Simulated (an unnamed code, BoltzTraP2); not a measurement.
# Carriers in CaC2, part 3 of 3

How do electrons and holes move in CaC2? Find the band edges, their curvature and the transport coefficients against doping.

unnamed code; DFT PBEsol, scalar-relativistic, plane waves, PAW.

So far, gap on the ground-state mesh (eV): step 2 (a first look on a coarse mesh) 1.22; step 3 (relaxing cell and atoms, k-mesh 10×10×10, smearing width 0.02 eV) 1.05; step 8 (k-mesh 10×10×10, smearing width 0.01 eV, other band count) 1.05.

**10. BoltzTraP2**

BoltzTraP2 reads the same dense bands, as an independent check.

This step: DFT PBEsol, scalar-relativistic, plane waves, PAW; rigid bands, constant relaxation time (BoltzTraP2 26.3.1).

On the command line:

```sh
$ btp2 -vv -n 2 interpolate -m 5 -e -0.1 -E 0.1 boltztrap.boltztrap
$ btp2 -vv -n 2 integrate interpolation.bt2 300:1000:300
```

Numbers of over 12 decimals in the logs are rounded to 6 here.

The log of the run:

```text
[... loader messages cut ...]
INFO    │ successfully loaded a VASP calculation
INFO    │ Fermi energy: 0.210031
INFO    │ Number of independent second-order linear response tensors: 2
INFO    │ Nvalence (before BANDANA) = 18.0
INFO    │ BANDANA output
INFO    │ 6 0.070179 0.145333 True
INFO    │ 7 0.103314 0.155625 True
INFO    │ 8 0.141900 0.190594 True
INFO    │ 9 0.229401 0.376356 True
INFO    │ 10 0.304062 0.428333 True
INFO    │ Nvalence (after BANDANA chops off low and high lying bands) = 6.0
INFO    │ there are 349 irreducible k points in the input
INFO    │ 1745 irreducible k points have been requested
INFO    │ 16 unique rotations
INFO    │ 27920 total k points in the sphere
INFO    │ 1994 irreducible k points have been generated
INFO    │ the interpolation took 0.399 s
INFO    │ about to save the results to <dir>
INFO    │ saving the results took 0.06 s
INFO    │ successfully loaded a BT2 calculation
INFO    │ Fermi energy: 0.210031
INFO    │ sucessfully loaded interpolation.bt2
INFO    │ rebuilding the bands took 0.352 s
INFO    │ computing the DOS took 0.188 s
INFO    │ smoothing the DOS took 0.000581 s
INFO    │ Temperatures: [300. 600. 900.]
INFO    │ Fermi level from DFT: 0.210031
INFO    │ Refined Fermi level: 0.210045
INFO    │ Intrinsic chemical potential for each T: [0.21004453 0.21004453 0.21004453]
INFO    │ Chemical potentials: [0.09652352 0.0969985  0.09747349 0.09794847 0.09842345 0.09889844
INFO    │  ...
INFO    │ computing the FD moments took 0.164 s
INFO    │ trace output file: interpolation.trace
INFO    │ conductivity/seebeck output file: interpolation.condtens
INFO    │ Hall coefficient output file: interpolation.halltens
INFO    │ JSON output file: interpolation.btj
```

The job ended after 4.2 s (2 threads of Arm Neoverse V2, shared host; peak memory 0.37 GiB).

Resolved: 1.6 or more steps of the interpolation mesh to the thermal or Fermi wavevector, and some 400 points in the thermal shell; interpolated between the rows of .condtens and .halltens to the stated doping; y agrees with x. Transport, by row:

```tsv
T (K)	doping (cm^-3, + holes)	mu - E_VBM (eV)	S x (uV/K)	S z (uV/K)	sigma/tau x (1/(Ω m s))	sigma/tau z (1/(Ω m s))	kappa_e/tau x (W/(m K s))	kappa_e/tau z (W/(m K s))	R_H xyz, B along z (cm³/C)	resolved by the mesh
300	-1.00e21	1.466	-26.1	-26.1	4.87e19	8.19e19	3.33e14	5.47e14	-0.00375	no
300	-3.00e20	1.242	-54.1	-53.5	1.50e19	2.52e19	1.06e14	1.80e14	-0.0129	no
300	-1.00e20	1.141	-107.8	-103	5.09e18	8.97e18	3.31e13	5.70e13	-0.0388	no
300	-3.00e19	1.079	-190.2	-185.8	1.52e18	2.73e18	9.09e12	1.63e13	-0.131	no
300	-1.00e19	1.041	-276.6	-268.1	5.03e17	9.28e17	2.94e12	5.49e12	-0.397	no
300	-1.00e18	0.9773	-471	-460.3	5.03e16	9.46e16	2.88e11	5.45e11	-3.97	no
300	1.00e18	0.1362	645.7	668.2	1.22e16	7.58e15	6.00e10	4.70e10	6.26	yes
300	1.00e19	0.0761	447.6	470.5	1.22e17	7.59e16	6.04e11	4.73e11	0.626	yes
300	3.00e19	0.0466	353.5	377.2	3.67e17	2.28e17	1.82e12	1.42e12	0.209	yes
300	1.00e20	0.0115	251.8	277.2	1.22e18	7.71e17	6.20e12	4.81e12	0.0626	yes
300	3.00e20	-0.0284	162.7	189.7	3.63e18	2.45e18	1.96e13	1.53e13	0.0208	yes
300	1.00e21	-0.1019	78.6	101.8	1.18e19	9.85e18	7.36e13	6.51e13	0.0062	yes
600	-1.00e21	1.461	-51.7	-50.4	4.74e19	7.90e19	6.58e14	1.09e15	-0.00389	yes
600	-3.00e20	1.231	-105.1	-104.1	1.49e19	2.52e19	1.90e14	3.23e14	-0.0128	no
600	-1.00e20	1.116	-178.5	-174.7	5.05e18	8.70e18	5.97e13	1.03e14	-0.0386	no
600	-3.00e19	1.032	-273.2	-268.2	1.52e18	2.65e18	1.73e13	3.01e13	-0.129	yes
600	-1.00e19	0.9687	-365.1	-359.5	5.06e17	8.90e17	5.68e12	9.96e12	-0.389	yes
600	-1.00e18	0.8466	-562.2	-556.2	5.06e16	8.93e16	5.65e11	9.92e11	-3.9	yes
600	1.00e18	0.3179	718.5	753.8	1.18e16	9.28e15	1.16e11	1.20e11	6.22	yes
600	1.00e19	0.1984	520.6	556.4	1.18e17	9.29e16	1.12e12	1.14e12	0.622	yes
600	3.00e19	0.1407	426.1	462	3.53e17	2.80e17	3.38e12	3.43e12	0.207	yes
600	1.00e20	0.0752	323	358.8	1.17e18	9.43e17	1.14e13	1.16e13	0.0622	yes
600	3.00e20	0.009	230.4	265.7	3.50e18	2.92e18	3.51e13	3.64e13	0.0207	yes
600	1.00e21	-0.0868	135	167.7	1.13e19	1.08e19	1.25e14	1.40e14	0.00617	yes
900	-1.00e21	1.452	-76	-74.7	4.70e19	7.82e19	9.44e14	1.57e15	-0.00391	yes
900	-3.00e20	1.211	-144	-142.4	1.48e19	2.49e19	2.69e14	4.52e14	-0.0129	yes
900	-1.00e20	1.077	-225.5	-222.6	4.98e18	8.50e18	8.57e13	1.46e14	-0.0387	yes
900	-3.00e19	0.9661	-324.1	-320.4	1.50e18	2.58e18	2.52e13	4.33e13	-0.129	yes
900	-1.00e19	0.8757	-416.9	-413.1	5.01e17	8.64e17	8.58e12	1.46e13	-0.387	yes
900	-1.00e18	0.7018	-577.4	-586.1	5.59e16	9.56e16	3.22e12	3.89e12	-3.38	yes
900	1.00e18	0.5109	317.6	137.3	1.70e16	1.98e16	7.79e12	1.15e13	-0.243	yes
900	1.00e19	0.3389	556.8	595.9	1.13e17	1.08e17	2.72e12	4.20e12	0.604	yes
900	3.00e19	0.253	468.8	513.4	3.36e17	3.21e17	5.09e12	7.07e12	0.206	yes
900	1.00e20	0.1568	366.2	411.3	1.12e18	1.08e18	1.59e13	2.17e13	0.0618	yes
900	3.00e20	0.0636	273	317.9	3.32e18	3.30e18	4.81e13	6.65e13	0.0206	yes
900	1.00e21	-0.0579	174.5	218.8	1.08e19	1.17e19	1.66e14	2.43e14	0.00613	yes
```

Where its mesh resolves the carriers it lies within 2 µV/K of the own sums, in the mean over directions.

**11. What came out**

| Item | Value |
| --- | --- |
| gap | 1.054 eV, indirect |
| valence-band maximum | Γ–M at 0.81 |
| conduction-band minimum | X |
| electron masses (mₑ) | 0.307, 0.331, 1.42 |
| electron valleys | 2 |
| hole masses (mₑ) | 2.29, 2.29, 2.81 |
| hole valleys | 2 |
| Seebeck coefficient at 300 K, n-type 1e19 cm⁻³ (x, y, z) | -276, -276, -270 µV/K |
| Seebeck coefficient at 300 K, p-type 1e19 cm⁻³ (x, y, z) | 449, 449, 472 µV/K |

What this shows: CaC2 has an indirect gap of 1.05 eV at this level, from Γ–M at 0.81 to X, with conductivity masses of 0.43 mₑ (from the curvature) for electrons and 2.4 mₑ for holes. The conduction valley is strongly anisotropic: its heaviest mass is 4.6 times its lightest. At 1e20 cm⁻³ and 300 K the power factor over τ is about equal for electrons and holes. At low doping and high temperature, carriers excited across this gap cut the Seebeck coefficient and raise the Lorenz number. BoltzTraP2 and the finer own interpolation differ by 0 µV/K in the median over 28 shared points, 2 at most. Between 1e17 and 1e18 cm⁻³ the Seebeck coefficient of holes falls by 198 µV/K, the (k/e) ln 10 = 198 µV/K a decade of a non-degenerate gas. Semilocal functionals usually give gaps that are too small, and light masses that are too light along with them.

[Launcher and loader lines and one remark on files are left out of these logs.]

[Logs are printed without paths, hosts, clocks, repeated set-up lines and the standing remarks that a program may print on its own settings, such as how far it seeks lower states.]

[Hosts, paths, dates, database ids (printed as entryN), source tags and the programs' standing remarks are cut or masked in the printed files.]
